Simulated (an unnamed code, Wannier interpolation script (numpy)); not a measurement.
# HgSe: Hall response under strain, part 2 of 2

How sensitive is the Hall response of HgSe to the lattice?

unnamed code; PBE, plane waves, spinors with spin–orbit coupling; Wannier interpolation.

So far. Step 5 (Self-consistent run, the unnamed code): The run, held to time reversal, converged; its Fermi energy lies at 8.05 eV on this program's zero. Step 6 (Wannier functions): The run wrote the overlaps, projections and energies for the next step.

## Step 8: The state with spin–orbit coupling, the unnamed code

Level of this step: PBE plane-wave DFT on spinors with spin-orbit coupling, PAW potentials (unnamed code).

The cell is changed (volume strain -0.030, counted from the unstrained cell), and the chain is run anew.

The cell differs from the one that the last finished run ended in (a 4.382 → 4.254 Å, b 4.382 → 4.254 Å, c 4.382 → 4.254 Å).

input.yaml reads:

```yaml
crystal:
  lattice:
    - [0.0, 3.00830093, 3.00830093]
    - [3.00830093, 0.0, 3.00830093]
    - [3.00830093, 3.00830093, 0.0]
  atoms:
    - { symbol: Hg, position: [0.0, 0.0, 0.0] }
    - { symbol: Se, position: [0.25, 0.25, 0.25] }
kpoints:
  mp_grid: { grid: [6, 6, 6] }
  band_path:
    path:
      - [0.0, 0.0, 0.0]
      - [-0.5, -0.5, 0.0]
      - [-0.375, -0.375, 0.25]
      - [-0.375, 0.0, 0.375]
      - [0.0, 0.0, 0.0]
      - [0.0, 0.0, 0.5]
    npoints: 15
scf:
  occupations: { method: fermi_dirac, width: 0.05 }
  n_extra_bands: 4
  max_iter: 120
hamiltonian:
  xc: pbe
magnetization:
  noncollinear: true
  spin_orbit: true
output:
  write_bands: true
  eigenvalues: true
checkpoint:
  write: ck
```

Command:

```sh
$ dft run input.yaml --threads 4 --pin off --max-ram 9216MiB --backend cpu --events-out ev --progress --plain --runs-dir out
```

Numbers of over 12 decimals in the logs are rounded to 6 here.

The program printed:

```text
[...]
Crystal: 2 atoms, lattice volume = 54.449 Å³
Basis set: ecut = 420 eV, 1067 PW (Γ)
Bands: 40, of which v1, the nominal top of the filled ones, is band 36 counted from 1 (35 counted from 0)
Symmetry: 24 space group operations + 24 with time reversal
[...]
k-points: 16 of 216 (time reversal used)
Projection manifold: j_resolved (fully-relativistic pseudo-atomic orbitals)
[...]
--- Band table (eV; the first three rows and the last of 16) ---
  k-point 0: bands = [... 32 lower, 9.2824, 9.2824, 9.5090, 9.5090, 9.5090, 9.5090, 13.8316, 13.8316]
  k-point 1: bands = [... 32 lower, 9.0483, 9.0483, 9.1653, 9.2908, 10.2618, 10.2618, 14.1100, 14.1100]
  k-point 2: bands = [... 32 lower, 8.5219, 8.5219, 8.6532, 8.7782, 10.5526, 10.5526, 15.0394, 15.0394]
  k-point 15: bands = [... 32 lower, 6.4460, 6.7141, 6.8396, 6.9768, 12.8192, 12.9644, 13.4747, 13.6539]
[key lines of the parts left out:]
SCF converged after 7 iterations
Magnetization: |M| = 0.0000 μB,  M = (+0.0000, +0.0000, +0.0000) μB
Free energy (F): -19323.648908 eV
Fermi energy:    9.514943 eV
```

The job ended after 4 s (4 threads of Intel Xeon Platinum 8488C (Sapphire Rapids), shared host; peak memory 0.6 GiB).

Read from the output:

```
Fermi energy : 9.515 eV
```

The run, held to time reversal, converged; its Fermi energy lies at 9.51 eV on this program's zero.

## Step 9: Wannier functions

The Wannier step is made anew for this run.

Trial orbitals: Hg 6s, Hg 5d, Se 4s and Se 4p (20 spinor functions). The windows are counted from the Fermi energy of the run before: outer to 10.0 eV above it, frozen to -0.4 eV.

input.yaml, the sections that differ from step 8:

```yaml
kpoints:
  mp_grid: { grid: [6, 6, 6] }
checkpoint:
  read: ck
output:
  wannier:
    kmesh: [4, 4, 4]
    projections:
      - { species: Hg, l: s, shell: 6 }
      - { species: Hg, l: d, shell: 5 }
      - { species: Se, l: s, shell: 4 }
      - { species: Se, l: p, shell: 4 }
    seedname: w
    disentanglement: { window: [-4.44, 19.51], frozen_window: [-4.44, 9.16] }
# crystal, scf, hamiltonian, magnetization: as in step 8
```

The program printed:

```text
[...]
Crystal: 2 atoms, lattice volume = 54.449 Å³
Basis set: ecut = 420 eV, 1067 PW (Γ)
Bands: 40, of which v1, the nominal top of the filled ones, is band 36 counted from 1 (35 counted from 0)
Symmetry: 24 space group operations + 24 with time reversal
[...]
k-points: 16 of 216 (time reversal used)
Projection manifold: j_resolved (fully-relativistic pseudo-atomic orbitals)
[...]
--- Band table (eV; the first three rows and the last of 16) ---
  k-point 0: bands = [... 32 lower, 9.2824, 9.2824, 9.5090, 9.5090, 9.5090, 9.5090, 13.8316, 13.8316]
  k-point 1: bands = [... 32 lower, 9.0483, 9.0483, 9.1653, 9.2908, 10.2618, 10.2618, 14.1100, 14.1100]
  k-point 2: bands = [... 32 lower, 8.5219, 8.5219, 8.6532, 8.7782, 10.5526, 10.5526, 15.0394, 15.0394]
  k-point 15: bands = [... 32 lower, 6.4460, 6.7141, 6.8396, 6.9768, 12.8192, 12.9644, 13.4748, 13.6539]
[key lines of the parts left out:]
SCF converged after 2 iterations
Magnetization: |M| = 0.0000 μB,  M = (+0.0000, +0.0000, +0.0000) μB
Free energy (F): -19323.648908 eV
Fermi energy:    9.514939 eV
```

Elapsed: 3.9 s, on 4 threads; peak memory 0.58 GiB; 12 s of CPU time.

The run wrote the overlaps, projections and energies for the next step.

## Step 10: Sums over the zone

The script again builds its own model from the overlaps and sums it.

berry.in reads:

```
seed = w
model = projections
fermi_energy = 9.51494
temperature = 100
threads = 4
electrons = 18
meshes = 28 28 28  60 60 60  92 92 92
reduce_mesh = true
outer_window = -4.44 17.33
frozen_window = -4.44 9.41
subspace_iterations = 15
spread_steps = 150
start = atomic
broadening = 0.1
plane = -0.5 -0.5 -0.0  1 0 0  0 1 0
plane_points = 61
node_window = 0.2
node_mesh = 14
bands_file = bands.tsv
path = 0 0 0  -0.5 -0.5 0  -0.375 -0.375 0.25  -0.375 0 0.375  0 0 0  0 0 0.5
check_window = 0.3
```

Command:

```sh
$ python berry.py berry.in
```

The program printed:

```text
Wannier interpolation of Berry-phase quantities

 bands 46, functions 20, k-points 64 (4 4 4), neighbours 8
 states in the outer window: 22 to 26; frozen: 16 to 18
 subspace: Omega_I = 21.6234 A^2 after 14 iterations; least singular value of the projections 5.28e-01; spread descent 14 steps; share on the trial orbitals 0.9913
 total spread 27.1697 A^2
   n      centre (A)                     spread (A^2)
   1    0.0000    0.0000    0.0000     2.3707
   2    0.0000    0.0000    0.0000     2.3707
   3    0.0000    0.0000    0.0000     0.7558
   4    0.0000    0.0000    0.0000     0.7558
   5    0.0000    0.0000    0.0000     0.7905
   6    0.0000    0.0000    0.0000     0.7905
[...]
sums are averaged over 48 operations of the point group (24 with time reversal)
 Fermi level of the model for 18 electrons at 100 K: 9.5250 eV (+10 meV from the typed one)

 bands on the path within 0.3 eV of the Fermi level: miss against the run's own, r.m.s. 10.7 meV, largest 38 meV (103 levels)
 model ready after 2 s

 anomalous Hall conductivity at the Fermi level (S/cm)
   mesh            T = 0: yz          zx          xy    |  T: yz          zx          xy       seconds   points summed
   28   28   28          0.0         0.0         0.0  |         0.0         0.0         0.0       4.1     21952
   60   60   60          0.0         0.0         0.0  |         0.0         0.0         0.0       1.8      7680
   92   92   92          0.0         0.0         0.0  |         0.0         0.0         0.0       4.4     23296
 mesh 28 28 28: spin Hall z:xy x:yz y:zx     -31.9     -31.9     -31.9; orbital    -229.3    -229.3    -229.3; Nernst   0.000   0.000   0.000
 mesh 60 60 60: spin Hall z:xy x:yz y:zx     -32.2     -32.2     -32.2; orbital    -229.3    -229.3    -229.3; Nernst   0.000   0.000   0.000
 mesh 92 92 92: spin Hall z:xy x:yz y:zx     -31.8     -31.8     -31.8; orbital    -229.1    -229.1    -229.1; Nernst   0.000   0.000   0.000
 largest part removed by the averaging on the shifted mesh 28 28 28 (noise of model and mesh): ahc 4, shc 7, ohc 6

 at the Fermi level, T = 100 K: states below 18.000, density of states 0.010 /eV a cell
[...]
plasma energies xx yy zz (eV):    0.096    0.096    0.096
[...]
spin Hall conductivity ((hbar/e) S/cm); rows current, columns field
   x         0.0        0.0        0.0
             0.0        0.0      -31.8
             0.0       31.8        0.0
   y         0.0        0.0       31.8
             0.0        0.0        0.0
           -31.8        0.0        0.0
   z         0.0      -31.8        0.0
            31.8        0.0        0.0
             0.0        0.0        0.0
 orbital (atom-centred) Hall conductivity ((hbar/e) S/cm); rows current, columns field
   x         0.0        0.0        0.0
             0.0        0.0     -229.1
             0.0      229.1        0.0
   y         0.0        0.0      229.1
             0.0        0.0        0.0
          -229.1        0.0        0.0
   z         0.0     -229.1        0.0
           229.1        0.0        0.0
             0.0        0.0        0.0
[...]
curvature map on 61 x 61 points: largest |Omega| x y z (A^2)       39.5       39.5        0.0

 touching points of neighbouring bands within 0.2 eV: 6 found (0 s; the search isn't exhaustive)
    k (fractional)              lower band  E-EF (eV)  Chern number
   0.0097   0.0097   0.0097       19      -0.009 line or unresolved
   0.0043   0.0043   0.0043       18      -0.014 line or unresolved
   0.0000   0.0215   0.0215       17      -0.030 line or unresolved
   0.0000  -0.0510  -0.0510       17      -0.097 line or unresolved
  -0.0510   0.0000  -0.0510       17      -0.097 line or unresolved
  -0.0510  -0.0510   0.0000       17      -0.097 line or unresolved

 done after 14 s
```

Wall time 14 s (4 threads); peak memory 0.14 GiB.

The frozen window ends too close to the Fermi energy, so its sums are not taken as properties.

Read from the output:

* least singular value of the projections: 0.5277
* miss along the path near the Fermi energy, r.m.s.: 0.01069 eV
* miss along the path near the Fermi energy, largest: 0.03802 eV

## Step 11: Results

```json
{"comparison": "none obtained"}
```

Fewer than two runs gave values that stand (unstrained: the model missed its limits, volume strain +0.060: the model missed its limits and volume strain -0.030: the model missed its limits), so the series gives no comparison.

[Logs and program files are shortened in this print: banners, set-up blocks, solver, clock and traceback lines can be left out without a mark of their own.]

[Logs are printed without paths, hosts, clocks, repeated set-up lines and the standing remarks that a program may print on its own settings, such as how far it seeks lower states.]

[Hosts, paths, dates, database ids (printed as entryN), source tags and the programs' standing remarks are cut or masked in the printed files.]

[Where a cell is said to come from a database of computed structures, the database is the Materials Project.]

[Lattice constants of own cells that a recipe calls measured were typed without a cited source.]
